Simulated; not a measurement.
**One crystal, many levels of theory: AlPO4 (I-4)**

What gap does each level of theory give for AlPO4 (I-4), and in what time?

Main program and level: unnamed code; density functionals, hybrids and G0W0, plane waves, PAW.

### Step 1. The starting structure

It takes space group I-4 (No. 82, tetragonal). The conventional cell has a = 5.021 Å, b = 5.021 Å, c = 7.378 Å, α = 90.00°, β = 90.00°, γ = 90.00°. Nearest to Al lie 4 O at 1.73 Å. P has 4 O at 1.52 Å nearest. O has 1 P at 1.52 Å and 1 Al at 1.73 Å nearest. Farther neighbours and most contacts between anions are not listed.

The cell and positions are those that the Materials Project relaxed with its own functionals (PBE, PBE+U or r2SCAN), kept fixed.

The logs state that the PAW files were generated under PBE.

### Step 2. LDA on the 6×6×6 mesh

Levels along a band path and on the mesh show where this functional puts the band edges.

This step: DFT, LDA, plane waves, PAW; PAW set soft_1.

input.yaml

```yaml
crystal:
  lattice:
    - [-2.5103561541, 2.5103561541, 3.6890807833]
    - [2.5103561541, -2.5103561541, 3.6890807833]
    - [2.5103561541, 2.5103561541, -3.6890807833]
  atoms:
    - { symbol: Al, position: [0.0, 0.0, 0.0] }
    - { symbol: P, position: [0.75, 0.25, 0.5] }
    - { symbol: O, position: [0.96197863, 0.59811174, 0.82492434] }
    - { symbol: O, position: [0.86294571, 0.03802137, 0.63613311] }
    - { symbol: O, position: [0.7731874, 0.13705429, 0.17507566] }
    - { symbol: O, position: [0.40188826, 0.2268126, 0.36386689] }
kpoints:
  mp_grid: { grid: [6, 6, 6] }
  band_path:
    path:
      - [[0.0, 0.0, 0.0], [0.0, 0.0, 0.5], [0.25, 0.25, 0.25], [0.0, 0.5, 0.0], [0.0, 0.0, 0.0], [0.5, 0.5, -0.5], [0.36576422, 0.63423578, -0.36576422]]
      - [[-0.36576422, 0.36576422, 0.36576422], [0.0, 0.0, 0.0]]
      - [[0.0, 0.0, 0.5], [-0.23152845, 0.23152845, 0.5]]
      - [[0.5, 0.5, -0.23152845], [0.5, 0.5, -0.5]]
    npoints: 10
hamiltonian:
  xc: lda
  pseudopotentials: { kind: paw, paw: { folder: soft_1 }, xc_functional: pbe }
scf:
  occupations: { method: fermi_dirac, width: 0.02 }
  n_extra_bands: 6
output:
  eigenvalues: true
  write_density: true
  write_potential: true
  elf: true
  volumetric_format: npy
```

Command:

```bash
$ dft run input.yaml --threads 2 --pin off --max-ram 73728MiB --backend cuda --events-out ev --progress --plain --runs-dir out --devices 1 --max-vram 13GiB
```

Numbers of over 12 decimals in the logs are rounded to 6 here.

Output:

```text
scf.n_extra_bands = 6 over 16 filled bands (N_el = 32.0): the run solves 22 bands
GPUs: using 1 of 1 available (devices: 1).
Engine: dft, x86_64-unknown-linux-gnu
Pseudopotentials: kind: paw
Pseudopotential: Al, paw, valence charge 3, recommended cutoff 420 eV (normal), soft_1/Al.paw
Pseudopotential: P, paw, valence charge 5, recommended cutoff 420 eV (normal), soft_1/P.paw
Pseudopotential: O, paw, valence charge 6, recommended cutoff 420 eV (normal), soft_1/O.paw
Functional definition: SPW92
  exchange = slater_x
  correlation = pw_c
device memory: the entry about to start is reckoned to put 2.0 GiB on a device that reports 74.8 GiB free (of which the cap on the GPU budget leaves the run 13.0 GiB)
GPU FFT provider: cuFFT
GPU libraries: cuBLAS 13.8.2, cuFFT 12.4.0, cuSOLVER 12.3.4
Crystal: 6 atoms, lattice volume = 92.993 Å³
Basis set: ecut = 420 eV, 1849 PW (Γ)
Bands: 22, of which v1, the nominal top of the filled ones, is band 16 counted from 1 (15 counted from 0)
Symmetry: 4 space group operations
Space group: I-4 (ITA 82), of the structure as read, at distance tolerance 4.5e-5 Å
k-points: 36 of 216 (time reversal used)
Non-local potential: Al, projectors of the file, l = 0: 2, l = 1: 2, l = 2: 1
Non-local potential: P, projectors of the file, l = 0: 2, l = 1: 2, l = 2: 1
Non-local potential: O, projectors of the file, l = 0: 2, l = 1: 2, l = 2: 1
PAW form: soft (Blöchl's): semilocal exchange-correlation on the pseudo side does not see the compensation charge
PAW frozen core: Al, regenerated for the run's functional, and the local potential with it (the file was generated under x = pbe(κ = 0.804, μ = 0.219515), c = pbe(β = 0.066725))
PAW frozen core: P, regenerated for the run's functional, and the local potential with it (the file was generated under x = pbe(κ = 0.804, μ = 0.219515), c = pbe(β = 0.066725))
PAW frozen core: O, regenerated for the run's functional, and the local potential with it (the file was generated under x = pbe(κ = 0.804, μ = 0.219515), c = pbe(β = 0.066725))
PAW one-centre angular grid: Al, 110 points (default); XC on 64 Gauss nodes
PAW one-centre angular grid: P, 110 points (default); XC on 64 Gauss nodes
PAW one-centre angular grid: O, 110 points (default); XC on 64 Gauss nodes
Initial density: superposition of atomic densities (chi_scale 0.1, normalization cell, long waves kept (reshape's long-wave potential 0.00 eV rms))
Initial wavefunctions: pseudopotential atomic-orbital guess
GPU buffer pool allocated for 46656 grid points (all kernels)
GPU transforms: local potential and band sums: pruned to the plane-wave sphere, on 36×36×36
Functional: x = slater, c = lda
SCF iter   1: F=—  HF=-3469.263891 eV  |F-HF|=—  |Δ(HF+E_count)|=         —  Δρ=1.15e-1  dr2=1.09e1  ethr=3.10e-3  ⟨swp⟩=7.5  Hψ=4922  notcnv=0
preconditioner: auto → none  [insulator: Δε(μ)=7.302 eV  Ē_g=17.793 eV  σ=0.020 eV  W_gap=1.00  n_scr=14 (ndim 8)  ℏωp=21.8 eV  f_vac=0.165  D(μ)=0.00/eV (n_scr^D=0)  ε∞_Penn≈2.5]
SCF iter   2: F=—  HF=-3466.378850 eV  |F-HF|=—  |Δ(HF+E_count)|=    2.89e0  Δρ=6.09e-2  dr2=1.57e0  ethr=3.10e-3  ⟨swp⟩=4.2  Hψ=2325  notcnv=0  defer=54
SCF iter   3: F=—  HF=-3465.913920 eV  |F-HF|=—  |Δ(HF+E_count)|=   4.65e-1  Δρ=1.77e-2  dr2=1.25e-1  ethr=3.10e-3  ⟨swp⟩=2.7  Hψ=1495  notcnv=0  defer=54
SCF iter   4: F=—  HF=-3465.889598 eV  |F-HF|=—  |Δ(HF+E_count)|=   2.43e-2  Δρ=1.77e-3  dr2=3.68e-3  ethr=3.92e-4  ⟨swp⟩=2.7  Hψ=1587  notcnv=0  defer=54
SCF iter   5: F=—  HF=-3465.888810 eV  |F-HF|=—  |Δ(HF+E_count)|=   7.88e-4  Δρ=3.97e-4  dr2=9.18e-5  ethr=1.15e-5  ⟨swp⟩=3.4  Hψ=1719  notcnv=0  defer=54
SCF iter   6: F=—  HF=-3465.888892 eV  |F-HF|=—  |Δ(HF+E_count)|=   8.27e-5  Δρ=9.35e-5  dr2=3.25e-6  ethr=2.87e-7  ⟨swp⟩=2.7  Hψ=1473  notcnv=0  defer=54
SCF iter   7: F=-3465.888894 eV  HF=-3465.888894 eV  |F-HF|=2.42e-8  |Δ(HF+E_count)|=   1.35e-6  Δρ=1.66e-5  dr2=8.52e-8  ethr=3.13e-10  ⟨swp⟩=11.5  Hψ=4383  notcnv=0
SCF 1 converged in 7 iterations: F = -3465.888894 eV  dr2 = 8.52e-8
[...]
device memory: the entry about to start is reckoned to put 1.9 GiB on a device that reports 73.0 GiB free (of which the cap on the GPU budget leaves the run 13.0 GiB)
NSCF: frozen V_eff on 94 k-points, pencils in batches of 32, up to order 100
SCF converged after 7 iterations
Free energy (F): -3465.888894 eV
Harris-Foulkes:  -3465.888894 eV  (|F-HF|=2.42e-8)
Internal energy: -3465.888894 eV  (E = F + TS)
E sigma→0 (E₀):  -3465.888894 eV
Fermi energy:    2.972441 eV
--- Per-component energies (eV) ---
  E_band       = -213.690052
  E_kinetic    = 785.367922
  E_local      = -2463.973577  (includes V_loc(G=0)·N_el)
  E_nonlocal   = 260.302678
  E_hartree    = 927.810322
  E_xc         = -393.321029
  E_vxc        = -455.595051  (∫ρ·V_xc dr)
  E_paw        = -1585.957169  (= ΣΔE_a)
  E_vpaw       = -195.403949  (= ΣTr[D̂ρ^β])
  E_aug_tail   = 0.003257  (compensation charges beyond the density's cutoff)
  E_ewald      = -996.682051
  E_core_change = 0.560754  (= ΣΔE_core)
  E_smearing   = -0.000000  (= −TS)
  E_closure    = -0.000000  (closes the sum)
  Σ components = -3465.888894   (vs F -3465.888894, Δ=0.00e0)
--- Band table (eV; the first three rows and the last of 36) ---
  k-point 0: bands = [... 12 lower, -1.5761, -0.4259, 0.1419, 0.1419, 5.7755, 8.7757, 10.3606, 10.3606, ... 2 higher]
  k-point 1: bands = [... 12 lower, -1.6399, -0.3932, 0.0606, 0.0851, 6.3165, 9.0692, 9.7161, 10.2144, ... 2 higher]
  k-point 2: bands = [... 12 lower, -1.5870, -0.3740, -0.1004, -0.0463, 7.5790, 9.3266, 9.6447, 10.1415, ... 2 higher]
  k-point 35: bands = [... 12 lower, -1.9527, -0.7282, -0.1292, -0.1292, 8.4412, 8.9465, 10.1059, 10.1059, ... 2 higher]
```

Elapsed: 10 s, on 1 × NVIDIA H100 80GB HBM3 (shared by 6 runs) with 2 threads of AMD EPYC 7R13 (Zen 3), shared host; peak memory 0.9 GiB; 2.7 s of CPU time.

This step gave:

* filled bands: 16
* gap: 5.634 eV
* valence top at: Γ
* conduction bottom at: Γ
* least direct gap: 5.634 eV

Over mesh and path the gap is 5.634 eV, direct, at k = Γ.

### Step 3. HSE06 on the 4×4×4 mesh

HSE06 mixes in a quarter of exact exchange at short range.

This step: DFT, HSE06, plane waves, PAW; PAW set soft_1.

input.yaml

```yaml
crystal:
  lattice:
    - [-2.5103561541, 2.5103561541, 3.6890807833]
    - [2.5103561541, -2.5103561541, 3.6890807833]
    - [2.5103561541, 2.5103561541, -3.6890807833]
  atoms:
    - { symbol: Al, position: [0.0, 0.0, 0.0] }
    - { symbol: P, position: [0.75, 0.25, 0.5] }
    - { symbol: O, position: [0.96197863, 0.59811174, 0.82492434] }
    - { symbol: O, position: [0.86294571, 0.03802137, 0.63613311] }
    - { symbol: O, position: [0.7731874, 0.13705429, 0.17507566] }
    - { symbol: O, position: [0.40188826, 0.2268126, 0.36386689] }
kpoints:
  mp_grid: { grid: [4, 4, 4] }
  band_path:
    path:
      - [0.0, 0.0, 0.0]
      - [0.0, 0.0, 0.5]
      - [0.25, 0.25, 0.25]
      - [0.0, 0.5, 0.0]
      - [0.5, 0.5, -0.5]
      - [0.36576422, 0.63423578, -0.36576422]
      - [-0.36576422, 0.36576422, 0.36576422]
      - [-0.23152845, 0.23152845, 0.5]
    npoints: 1
hamiltonian:
  xc: hse06
  pseudopotentials: { kind: paw, paw: { folder: soft_1 } }
scf:
  occupations: { method: fixed }
  n_extra_bands: 6
output:
  eigenvalues: true
```

Output:

```text
[...]
GPUs: using 1 of 1 available (devices: 1).
[...]
davidson cushion auto → on  (no smearing: the cushion is to keep the highest requested band from converging to the state above it; pin scf.eigensolver.cushion to override)
[...]
GPU FFT provider: cuFFT
GPU libraries: cuBLAS 13.8.2, cuFFT 12.4.0, cuSOLVER 12.3.4
Crystal: 6 atoms, lattice volume = 92.993 Å³
Basis set: ecut = 420 eV, 1849 PW (Γ)
Bands: 22, of which v1, the nominal top of the filled ones, is band 16 counted from 1 (15 counted from 0)
Symmetry: 4 space group operations
[...]
k-points: 14 of 64 (time reversal used)
[...]
GPU buffer pool allocated for 46656 grid points (all kernels)
[...]
SCF iter   1: F=—  HF=-3572.249409 eV  |F-HF|=—  |Δ(HF+E_count)|=         —  Δρ=1.25e-1  dr2=1.27e1  ethr=1.00e-1  ⟨swp⟩=5.4  Hψ=1132  notcnv=0
[...]
NSCF: frozen V_eff on 8 k-points
hybrid SCF converged: 2 outer / 8 inner (+4 warm-up), last move |dexx| = 2.11e-7 eV, tail = 8.76e-8 eV
Stability not checked: this state was not tested for a lower state beside it, because the functional holds exact exchange (a hybrid, or Hartree-Fock), whose exchange loop this test does not read (fock_operator; see scf.lower_state_search)
Free energy (F): -3569.434480 eV
Frozen-core exchange: fock
[...]
Internal energy: -3569.434480 eV  (E = F + TS)
E sigma→0 (E₀):  -3569.434480 eV
Fermi energy:    -0.858630 eV
[...]
--- Band table (eV; the first three rows and the last of 14) ---
  k-point 0: bands = [... 12 lower, -2.5992, -1.4632, -0.8586, -0.8586, 6.7668, 9.9975, 11.7191, 11.7191, ... 2 higher]
  k-point 1: bands = [... 12 lower, -2.6939, -1.4023, -1.0297, -0.9816, 7.9229, 10.5565, 10.8445, 11.3601, ... 2 higher]
  k-point 2: bands = [... 12 lower, -2.5211, -1.4330, -1.1647, -1.1545, 9.6447, 10.3244, 11.2428, 11.3327, ... 2 higher]
  k-point 13: bands = [... 12 lower, -3.0600, -1.7760, -1.1365, -1.1365, 9.5210, 10.0785, 11.3524, 11.3524, ... 2 higher]
```

It took 17 s on 1 × NVIDIA H100 80GB HBM3 (shared by 6 runs) with 2 threads; peak memory 1.2 GiB; 22 s of CPU time.

Numbers from this step:

```yaml
gap: 7.625 eV
valence_top_at: Γ
conduction_bottom_at: Γ
least_direct_gap: 7.625 eV
exact_exchange_fraction: 0.25
```

Over mesh and listed points the gap is 7.625 eV, direct, at k = Γ. HSE06 against LDA: 7.625 − 5.634 = +1.991 eV. The runs also differ in mesh (6×6×6 and 4×4×4), so how much of this comes from the functional alone is not known.

### Step 4. PBE0 on the 4×4×4 mesh

PBE0 mixes in a quarter of exact exchange at all distances.

This step: DFT, PBE0, plane waves, PAW; PAW set soft_1.

input.yaml: that of step 3 with these lines changed.

```diff
@@ -26,3 +26,3 @@
 hamiltonian:
-  xc: hse06
+  xc: pbe0
   pseudopotentials: { kind: paw, paw: { folder: soft_1 } }
```

Output:

```text
[...]
GPUs: using 1 of 1 available (devices: 1).
[...]
GPU FFT provider: cuFFT
GPU libraries: cuBLAS 13.8.2, cuFFT 12.4.0, cuSOLVER 12.3.4
Crystal: 6 atoms, lattice volume = 92.993 Å³
Basis set: ecut = 420 eV, 1849 PW (Γ)
Bands: 22, of which v1, the nominal top of the filled ones, is band 16 counted from 1 (15 counted from 0)
Symmetry: 4 space group operations
[...]
k-points: 14 of 64 (time reversal used)
[...]
Fermi energy:    -1.265821 eV
[...]
--- Band table (eV; the first three rows and the last of 14) ---
  k-point 0: bands = [... 12 lower, -3.0075, -1.8736, -1.2658, -1.2658, 7.1293, 10.3748, 12.1048, 12.1048, ... 2 higher]
  k-point 1: bands = [... 12 lower, -3.1055, -1.8115, -1.4377, -1.3891, 8.2917, 10.9354, 11.2233, 11.7397, ... 2 higher]
  k-point 2: bands = [... 12 lower, -2.9334, -1.8437, -1.5725, -1.5616, 10.0150, 10.7017, 11.6241, 11.7129, ... 2 higher]
  k-point 13: bands = [... 12 lower, -3.4755, -2.1879, -1.5445, -1.5445, 9.8923, 10.4554, 11.7362, 11.7362, ... 2 higher]
[key lines of the parts left out:]
Free energy (F): -3570.132084 eV
```

Elapsed: 18 s, on 1 × NVIDIA H100 80GB HBM3 (shared by 6 runs) with 2 threads; peak memory 1.2 GiB; 23 s of CPU time.

Numbers from this step:

```yaml
gap: 8.395 eV
valence_top_at: Γ
conduction_bottom_at: Γ
least_direct_gap: 8.395 eV
exact_exchange_fraction: 0.25
```

Over mesh and listed points the gap is 8.395 eV, direct, at k = Γ. PBE0 against HSE06: 8.395 − 7.625 = +0.770 eV, with the same mesh, files and cutoff, and both edges at the same k points.

### Step 5. G0W0@LDA, 6×6×6 mesh, 736 empty bands, screening to 230 eV, PAW set soft_1 files

G0W0 replaces the xc potential by a self-energy built once from the orbitals of the start. Levels are corrected in the window of bands that the input names, at points of the mesh.

This step: G0W0 on LDA, plane waves, PAW; PAW set soft_1.

input.yaml

```yaml
crystal:
  lattice:
    - [-2.5103561541, 2.5103561541, 3.6890807833]
    - [2.5103561541, -2.5103561541, 3.6890807833]
    - [2.5103561541, 2.5103561541, -3.6890807833]
  atoms:
    - { symbol: Al, position: [0.0, 0.0, 0.0] }
    - { symbol: P, position: [0.75, 0.25, 0.5] }
    - { symbol: O, position: [0.96197863, 0.59811174, 0.82492434] }
    - { symbol: O, position: [0.86294571, 0.03802137, 0.63613311] }
    - { symbol: O, position: [0.7731874, 0.13705429, 0.17507566] }
    - { symbol: O, position: [0.40188826, 0.2268126, 0.36386689] }
kpoints:
  mp_grid: { grid: [6, 6, 6] }
hamiltonian:
  xc: lda
  pseudopotentials: { kind: paw, paw: { folder: soft_1 }, xc_functional: pbe }
scf:
  occupations: { method: fixed }
gw:
  n_empty_bands: 736
  ecut_chi: 230.0
  qp_bands: [v2, c2]
  qp_kpoints: band_edges
  screening: { model: contour_deformation }
```

Output:

```text
GPUs: using 1 of 1 available (devices: 1).
[...]
GPU FFT provider: cuFFT
GPU libraries: cuBLAS 13.8.2, cuFFT 12.4.0, cuSOLVER 12.3.4
Crystal: 6 atoms, lattice volume = 92.993 Å³
Basis set: ecut = 420 eV, 1849 PW (Γ)
Bands: 22, of which v1, the nominal top of the filled ones, is band 16 counted from 1 (15 counted from 0)
Symmetry: 4 space group operations
[...]
k-points: 36 of 216 (time reversal used)
[...]
1    18      9.0692    -6.4223    -3.9784   -12.3637  0.8602    11.0573    11.0322  root
[...]
35    15     -0.1291   -26.3785     3.7777   -20.5734  0.8018    -2.1939    -2.1566  root
    35    16     -0.1291   -26.3785     3.7777   -20.5734  0.8018    -2.1939    -2.1566  root
    35    17      8.4413    -5.4883    -3.2439   -10.2645  0.8698     9.9879     9.9736  root
    35    18      8.9465    -7.6260    -3.4313   -12.8334  0.8565    10.7431    10.7226  root
[key lines of the parts left out:]
SCF converged after 7 iterations
Free energy (F): -3465.888894 eV
Fermi energy:    0.141894 eV
```

Run time: 16 min. Hardware: 1 × NVIDIA H100 80GB HBM3 (shared by 6 runs) with 2 threads; peak memory 5.7 GiB; 29 min of CPU time.

This step gave:

```
bands summed                                    : 752
RPA ε∞ on this mesh (eigenvalues)               : 2.083, 2.083, 2.092
plane waves in the screening matrix             : 741
G0W0 gap over the corrected points              : 9.044 eV
k of the valence top                            : 0, 0, 0
k of the conduction bottom                      : 0, 0, 0
starting gap on the mesh                        : 5.634 eV
Z at the valence top                            : 0.8025
Z at the conduction bottom                      : 0.8766
least direct G0W0 gap over the corrected points : 9.044 eV
```

Over all 36 irreducible mesh points the G0W0 gap is 9.044 eV, direct, at k = Γ. The LDA gap of this run on the mesh is 5.634 eV. The two states that bound the G0W0 gap lie that far apart at the start, so the correction of the gap is 9.044 − 5.634 = +3.410 eV.

(Continued in part 2 of 2.)

[Paths, hosts, dates, memory and timing lines, banners, echoed tables and standing remarks are left out of the program output.]

[Logs are printed without paths, hosts, clocks, repeated set-up lines and the standing remarks that a program may print on its own settings, such as how far it seeks lower states.]

[Runs of the session that timed out or met a known fault of the program may be left out.]

[Cells called generated may have been cut or substituted from an entry of the Crystallography Open Database or the Materials Project.]

[Hosts, paths, dates, database ids (printed as entryN), source tags and the programs' standing remarks are cut or masked in the printed files.]

[Where an RPA ε∞ is given, it is that of the G0W0 mesh and is not shown converged in it. Names of k-points follow the symmetry that the program found, which can be lower than the space group named. Band edges on a path are those of the sampled points; other points can move an edge, and change direct to indirect where valleys lie close.]

[Hybrid gaps are those of their k-mesh and are not shown converged in it.]
